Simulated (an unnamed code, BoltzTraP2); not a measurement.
# Band extrema and thermoelectric coefficients of LaN, part 2 of 4

Wanted: the gap, valleys, effective masses and constant-relaxation-time transport of LaN.

unnamed code; DFT LDA, scalar-relativistic, plane waves, PAW.

So far, gap on the ground-state mesh (eV): step 2 (a first look on a coarse mesh) 1.63; step 3 (relaxing cell and atoms, k-mesh 6×6×8, smearing width 0.02 eV) 1.20. The relaxed cell has a = 4.352, c = 3.548 Å (conventional setting).

**5. Tighter thresholds**

The runs that follow take small differences, which need a base closer to rest than an ordinary relaxation gives.

input.yaml reads:

```yaml
crystal:
  lattice:
    - [4.351629472, 0.0, 0.0]
    - [0.0, 4.351629472, 0.0]
    - [0.0, 0.0, 3.5479390356]
  atoms:
    - { symbol: La, position: [0.5, 0.0, 0.2851189124] }
    - { symbol: La, position: [0.0, 0.5, 0.7148810876] }
    - { symbol: "N", position: [0.5, 0.5, 0.0] }
    - { symbol: "N", position: [0.0, 0.0, 0.0] }
kpoints:
  mp_grid: { grid: [6, 6, 8] }
hamiltonian:
  xc: lda
scf:
  occupations: { method: fixed }
output:
  forces: true
  stress: true
  eigenvalues: true
relax:
  adjacent_minimum: "off"
  f_tol: 0.001
  max_steps: 60
  cell: { stress_tol: 0.01 }
```

Launch:

```sh
$ dft run input.yaml --threads 2 --pin off --max-ram 5120MiB --backend cpu --events-out ev --progress --plain --runs-dir out
```

Numbers of over 12 decimals in the logs are rounded to 6 here.

Log:

```text
[...]
Crystal: 4 atoms, lattice volume = 67.186 Å³
Basis set: ecut = 420 eV, 1291 PW (Γ)
Bands: 20, of which v1, the nominal top of the filled ones, is band 16 counted from 1 (15 counted from 0)
Symmetry: 16 space group operations
[...]
k-points: 50 of 288
[...]
--- Relaxed structure (3 steps of the walk, 2 accepted, 1 SCFs on fresh bases) ---
[...]
cell:  # Å, volume = 67.1580 Å³
    - [4.351482, 0, 0.0]
    - [0, 4.351482, 0.0]
    - [0.0, 0.0, 3.546692]
  atoms:
    - { symbol: La, position: [0.500000, 0.0, 0.285228] }
    - { symbol: La, position: [0, 0.500000, 0.714772] }
    - { symbol: N, position: [0.500000, 0.500000, 0] }
    - { symbol: N, position: [0, 0.0, 0] }
[key lines of the parts left out:]
SCF converged after 5 iterations
Free energy (F): -12905.275729 eV
Fermi energy:    13.106121 eV
P = ⅓ Tr σ = -0.0001 GPa (-0.001 kbar)
```

Run time: 9.5 s. Hardware: 2 threads of Arm Neoverse V2, shared host; peak memory 0.37 GiB.

Little changed from the start: no atom moved by 0.005 Å and no cell edge by 0.1 %.

Numbers from this step:

* free energy: -12905.2757 eV
* pressure: -1.13e-4 GPa
* energy per atom: -3226.3189 eV
* volume per atom: 16.79 Å³
* gap on the ground-state mesh: 1.199 eV
* direct gap on the ground-state mesh: 1.461 eV

**6. Band mesh and path**

Transport needs the bands over the whole zone. They are solved at fixed density on 14×14×16 points, with empty bands.

input.yaml reads:

```yaml
crystal:
  lattice:
    - [4.3514820521, 0.0, 0.0]
    - [0.0, 4.3514820521, 0.0]
    - [0.0, 0.0, 3.5466922806]
  atoms:
    - { symbol: La, position: [0.5, 0.0, 0.2852284949] }
    - { symbol: La, position: [0.0, 0.5, 0.7147715051] }
    - { symbol: "N", position: [0.5, 0.5, 0.0] }
    - { symbol: "N", position: [0.0, 0.0, 0.0] }
kpoints:
  mp_grid: { grid: [6, 6, 8] }
  band_path:
    path:
      - [[0.0, 0.0, 0.0], [0.0, 0.5, 0.0], [0.5, 0.5, 0.0], [0.0, 0.0, 0.0], [0.0, 0.0, 0.5], [0.0, 0.5, 0.5], [0.5, 0.5, 0.5], [0.0, 0.0, 0.5]]
      - [[0.0, 0.5, 0.0], [0.0, 0.5, 0.5]]
      - [[0.5, 0.5, 0.0], [0.5, 0.5, 0.5]]
    npoints: 8
hamiltonian:
  xc: lda
scf:
  occupations: { method: gaussian, width: 0.01 }
  n_extra_bands: 10
output:
  eigenvalues: true
  boltztrap: { nscf_kmesh: [14, 14, 16] }
checkpoint:
  read: start.run
  write: ck
  compress: false
  write_wavefunctions: false
  write_every: 100000
```

Log:

```text
[...]
Crystal: 4 atoms, lattice volume = 67.158 Å³
Basis set: ecut = 420 eV, 1291 PW (Γ)
Bands: 26, of which v1, the nominal top of the filled ones, is band 16 counted from 1 (15 counted from 0)
Symmetry: 16 space group operations
[...]
k-points: 50 of 288
[...]
SCF iter   1: F=—  HF=-12905.275729 eV  |F-HF|=—  |Δ(HF+E_count)|=         —  Δρ=8.58e-7  dr2=1.19e-10  ethr=8.28e-8  ⟨swp⟩=3.3  Hψ=9311  notcnv=0
eigensolver tolerance schedule: the retry pair's looser diagonalisation over-reported the residual by 222147.41 of it (diagonalisation noise at an unbounded share of the residual, at the tolerance the schedule requests for it); recorded, not acted on — ethr = c·dr2/N_el stays at c = 1.0e-1
[...]
SCF iter   2: F=-12905.275729 eV  HF=-12905.275729 eV  |F-HF|=1.09e-11  |Δ(HF+E_count)|=   3.62e-9  Δρ=3.78e-7  dr2=2.87e-11  ethr=1.00e-12  ⟨swp⟩=6.7  Hψ=4600  notcnv=0
SCF 1 converged in 2 iterations: F = -12905.275729 eV  dr2 = 2.87e-11
[...]
NSCF: frozen V_eff on 75 k-points
[...]
SCF converged after 2 iterations
Free energy (F): -12905.275729 eV
[...]
Internal energy: -12905.275729 eV  (E = F + TS)
E sigma→0 (E₀):  -12905.275729 eV
Fermi energy:    13.705864 eV
[...]
--- Band table (eV; the first three rows and the last of 50) ---
  k-point 0: bands = [... 12 lower, 11.8709, 11.9237, 12.8441, 12.8441, 14.3055, 15.4619, 15.5044, 16.0613, ... 6 higher]
  k-point 1: bands = [... 12 lower, 11.5968, 11.5968, 12.7101, 12.7101, 14.4115, 15.5278, 15.8954, 16.0767, ... 6 higher]
  k-point 2: bands = [... 12 lower, 11.1112, 11.1112, 12.2707, 12.2707, 14.7072, 15.6415, 16.4315, 16.4510, ... 6 higher]
  k-point 49: bands = [... 12 lower, 11.8206, 11.8206, 11.9246, 11.9246, 15.9064, 15.9064, 16.0361, 16.0361, ... 6 higher]
```

Run time: 12 s. Hardware: 2 threads; peak memory 0.48 GiB; 23 s of CPU time.

The electronic bands at the labelled points (eV, zero at the Fermi level of the run; v1 is the highest filled band, c1 the lowest empty one):

```
    point     v4     v3     v2     v1    c1    c2    c3    c4
        Γ  -1.83  -1.78  -0.86  -0.86  0.60  1.76  1.80  2.35
  halfway  -2.08  -1.76  -1.27  -1.14  1.32  1.62  1.89  2.35
        X  -1.82  -1.82  -1.59  -1.59  1.55  1.55  2.09  2.09
  halfway  -2.35  -2.35  -1.49  -1.49  1.53  1.53  2.37  2.37
        M  -2.13  -2.13  -1.38  -1.38  1.31  1.31  2.15  2.15
  halfway  -2.34  -2.29  -2.18  -0.64  1.25  1.82  2.04  2.35
        Γ  -1.83  -1.78  -0.86  -0.86  0.60  1.76  1.80  2.35
  halfway  -2.60  -2.60  -1.44  -1.44  1.00  1.94  2.73  2.75
        Z  -3.02  -3.02  -2.18  -2.18  1.67  2.29  2.68  3.10
  halfway  -3.32  -2.77  -1.97  -1.40  2.26  2.71  2.73  2.86
        R  -2.73  -2.73  -1.91  -1.91  2.65  2.65  2.93  2.93
  halfway  -1.97  -1.97  -1.77  -1.77  2.51  2.51  2.66  2.66
        A  -1.89  -1.89  -1.78  -1.78  2.20  2.20  2.33  2.33
  halfway  -2.48  -2.25  -1.84  -1.32  2.33  2.75  2.80  2.85
        Z  -3.02  -3.02  -2.18  -2.18  1.67  2.29  2.68  3.10
jump to X  -1.82  -1.82  -1.59  -1.59  1.55  1.55  2.09  2.09
  halfway  -2.61  -2.61  -2.04  -2.04  2.18  2.18  2.72  2.72
        R  -2.73  -2.73  -1.91  -1.91  2.65  2.65  2.93  2.93
jump to M  -2.13  -2.13  -1.38  -1.38  1.31  1.31  2.15  2.15
  halfway  -2.01  -2.01  -1.66  -1.66  2.21  2.21  2.62  2.62
        A  -1.89  -1.89  -1.78  -1.78  2.20  2.20  2.33  2.33
```

On this path the gap is indirect, 1.19 eV, with the valence top between M and Γ and the conduction bottom at Γ. The least direct gap is 1.46 eV.

**7. Search between mesh points**

An extremum need not lie on a mesh point. Small steps around each candidate give slope and curvature, and a Newton step moves towards the true extremum.

input.yaml, the sections that differ from step 6:

```yaml
kpoints:
  mp_grid: { grid: [6, 6, 8] }
output:
  eigenvalues: true
  eigenstates:
    kpoints:
      - [0.357142857, 0.357142857, 0.0]
      - [0.392857143, 0.357142857, 0.0]
      - [0.357142857, 0.392857143, 0.0]
      - [0.357142857, 0.357142857, 0.029109067]
      - [0.382396671, 0.382396671, 0.0]
      - [0.382396671, 0.331889044, 0.0]
      - [0.382396671, 0.357142857, 0.020583218]
      - [0.382396671, 0.357142857, -0.020583218]
      [... 30 more points cut here ...]
# crystal, hamiltonian, scf, checkpoint: as in step 6
```

Log:

```text
[...]
Crystal: 4 atoms, lattice volume = 67.158 Å³
Basis set: ecut = 420 eV, 1291 PW (Γ)
Bands: 26, of which v1, the nominal top of the filled ones, is band 16 counted from 1 (15 counted from 0)
Symmetry: 16 space group operations
[...]
k-points: 50 of 288
[...]
SCF iter   2: F=-12905.275729 eV  HF=-12905.275729 eV  |F-HF|=1.09e-11  |Δ(HF+E_count)|=   3.62e-9  Δρ=3.78e-7  dr2=2.87e-11  ethr=1.00e-12  ⟨swp⟩=6.7  Hψ=4600  notcnv=0
SCF 1 converged in 2 iterations: F = -12905.275729 eV  dr2 = 2.87e-11
[...]
SCF converged after 2 iterations
Free energy (F): -12905.275729 eV
[...]
Internal energy: -12905.275729 eV  (E = F + TS)
E sigma→0 (E₀):  -12905.275729 eV
Fermi energy:    13.705864 eV
[...]
--- Band table (eV; the first three rows and the last of 50) ---
  k-point 0: bands = [... 12 lower, 11.8709, 11.9237, 12.8441, 12.8441, 14.3055, 15.4619, 15.5044, 16.0613, ... 6 higher]
  k-point 1: bands = [... 12 lower, 11.5968, 11.5968, 12.7101, 12.7101, 14.4115, 15.5278, 15.8954, 16.0767, ... 6 higher]
  k-point 2: bands = [... 12 lower, 11.1112, 11.1112, 12.2707, 12.2707, 14.7072, 15.6415, 16.4315, 16.4510, ... 6 higher]
  k-point 49: bands = [... 12 lower, 11.8206, 11.8206, 11.9246, 11.9246, 15.9064, 15.9064, 16.0361, 16.0361, ... 6 higher]
```

Wall time 3.2 s (2 threads); peak memory 0.35 GiB; 6.1 s of CPU time.

**8. Locating the extrema**

input.yaml, the sections that differ from step 7:

```yaml
output:
  eigenvalues: true
  eigenstates:
    kpoints:
      - [0.339422944, 0.339422944, 0.0]
      - [0.351327706, 0.339422944, 0.0]
      - [0.339422944, 0.351327706, 0.0]
      - [0.339422944, 0.339422944, 0.009703022]
      - [0.347840882, 0.347840882, 0.0]
      - [0.347840882, 0.331005006, 0.0]
      - [0.347840882, 0.339422944, 0.006861073]
      - [0.347840882, 0.339422944, -0.006861073]
      [... 30 more points cut here ...]
# crystal, kpoints, hamiltonian, scf, checkpoint: as in step 7
```

Log:

```text
[...]
Crystal: 4 atoms, lattice volume = 67.158 Å³
Basis set: ecut = 420 eV, 1291 PW (Γ)
Bands: 26, of which v1, the nominal top of the filled ones, is band 16 counted from 1 (15 counted from 0)
Symmetry: 16 space group operations
[...]
k-points: 50 of 288
[...]
--- Band table (eV; the first three rows and the last of 50) ---
  k-point 0: bands = [... 12 lower, 11.8709, 11.9237, 12.8441, 12.8441, 14.3055, 15.4619, 15.5044, 16.0613, ... 6 higher]
  k-point 1: bands = [... 12 lower, 11.5968, 11.5968, 12.7101, 12.7101, 14.4115, 15.5278, 15.8954, 16.0767, ... 6 higher]
  k-point 2: bands = [... 12 lower, 11.1112, 11.1112, 12.2707, 12.2707, 14.7072, 15.6415, 16.4315, 16.4510, ... 6 higher]
  k-point 49: bands = [... 12 lower, 11.8206, 11.8206, 11.9246, 11.9246, 15.9064, 15.9064, 16.0361, 16.0361, ... 6 higher]
[key lines of the parts left out:]
SCF converged after 2 iterations
Free energy (F): -12905.275729 eV
Fermi energy:    13.705864 eV
```

Run time: 3.2 s. Hardware: 2 threads; peak memory 0.35 GiB; 6 s of CPU time.

**9. Curvature at the band edges**

The curvature is taken from levels at small steps around each extremum, in 13 directions and at two step lengths.

input.yaml, the sections that differ from step 8:

```yaml
output:
  eigenvalues: true
  eigenstates:
    kpoints:
      - [0.0, 0.0, 0.0]
      - [0.005540479, 0.0, 0.0]
      - [0.0, 0.005540479, 0.0]
      - [0.0, 0.0, 0.004515789]
      - [0.00391771, 0.00391771, 0.0]
      - [0.00391771, -0.00391771, 0.0]
      - [0.00391771, 0.0, 0.003193145]
      - [0.00391771, 0.0, -0.003193145]
      [... 151 more points cut here ...]
# crystal, kpoints, hamiltonian, scf, checkpoint: as in step 8
```

Log:

```text
[...]
Crystal: 4 atoms, lattice volume = 67.158 Å³
Basis set: ecut = 420 eV, 1291 PW (Γ)
Bands: 26, of which v1, the nominal top of the filled ones, is band 16 counted from 1 (15 counted from 0)
Symmetry: 16 space group operations
[...]
k-points: 50 of 288
[...]
SCF iter   2: F=-12905.275729 eV  HF=-12905.275729 eV  |F-HF|=1.09e-11  |Δ(HF+E_count)|=   3.62e-9  Δρ=3.78e-7  dr2=2.87e-11  ethr=1.00e-12  ⟨swp⟩=6.7  Hψ=4600  notcnv=0
SCF 1 converged in 2 iterations: F = -12905.275729 eV  dr2 = 2.87e-11
[...]
SCF converged after 2 iterations
Free energy (F): -12905.275729 eV
[...]
Internal energy: -12905.275729 eV  (E = F + TS)
E sigma→0 (E₀):  -12905.275729 eV
Fermi energy:    13.705864 eV
[...]
--- Band table (eV; the first three rows and the last of 50) ---
  k-point 0: bands = [... 12 lower, 11.8709, 11.9237, 12.8441, 12.8441, 14.3055, 15.4619, 15.5044, 16.0613, ... 6 higher]
  k-point 1: bands = [... 12 lower, 11.5968, 11.5968, 12.7101, 12.7101, 14.4115, 15.5278, 15.8954, 16.0767, ... 6 higher]
  k-point 2: bands = [... 12 lower, 11.1112, 11.1112, 12.2707, 12.2707, 14.7072, 15.6415, 16.4315, 16.4510, ... 6 higher]
  k-point 49: bands = [... 12 lower, 11.8206, 11.8206, 11.9246, 11.9246, 15.9064, 15.9064, 16.0361, 16.0361, ... 6 higher]
```

The job ended after 6.3 s (2 threads; peak memory 0.38 GiB).

Numbers from this step:

| Property | Result |
| --- | --- |
| gap | 1.189 eV |
| least direct gap at the extrema | 1.461 eV |

Principal masses from central differences at 0.008 and 0.03 1/Å; none where several bands meet, where no mass tensor could be fitted or where the gap at the point is too small for a parabola. Band extrema:

```
      band     point      k1      k2  k3  valleys in the zone  degeneracy  E - E_VBM (eV)  direct gap there (eV)  m1 (m_e)  m2 (m_e)  m3 (m_e)  DOS mass of one valley (m_e)  conductivity mass (m_e)  non-parabolicity (1/eV)
conduction         Γ       0       0   0                    1           1           1.189                  1.461     0.417     0.417      1.74                         0.672                    0.559                        -
conduction  Γ-M 0.68  0.3403  0.3403   0                    4           1           1.744                  2.068     0.503     0.526      1.28                         0.698                    0.643                        -
   valence  Γ-M 0.39  0.1926  0.1926   0                    4           1               0                   1.92     0.481     0.995      1.11                         0.811                    0.753                        -
```

Cartesian directions of the cell. Directional masses, by row:

```
      band     point  branch from the edge  offset from the edge (eV)  m along 100 (m_e)  m along 010 (m_e)  m along 001 (m_e)  m along 110 (m_e)  m along 101 (m_e)  m along 011 (m_e)  m along 111 (m_e)
conduction         Γ                     1                          0              0.417              0.417               1.74              0.417              0.674              0.674              0.558
conduction  Γ-M 0.68                     1                          0               0.73               0.73              0.527               1.25              0.609              0.609               0.87
   valence  Γ-M 0.39                     1                          0              0.648              0.648               1.09              0.984              0.827              0.827               1.03
```

The band alignment (eV, zero at the valence-band maximum):

```
                     energy (eV)
       conduction Γ         1.19
conduction Γ-M 0.68         1.74
   valence Γ-M 0.39         0.00
```

The refined gap is 1.189 eV, 11 meV under the value on the ground-state mesh, which misses an extremum. Spin–orbit coupling is left out, and with these heavy atoms it can move the edges and change the masses.

[end of part 2 of 4]

[Launcher and loader lines and one remark on files are left out of these logs.]

[Logs are printed without paths, hosts, clocks, repeated set-up lines and the standing remarks that a program may print on its own settings, such as how far it seeks lower states.]

[Hosts, paths, dates, database ids (printed as entryN), source tags and the programs' standing remarks are cut or masked in the printed files.]
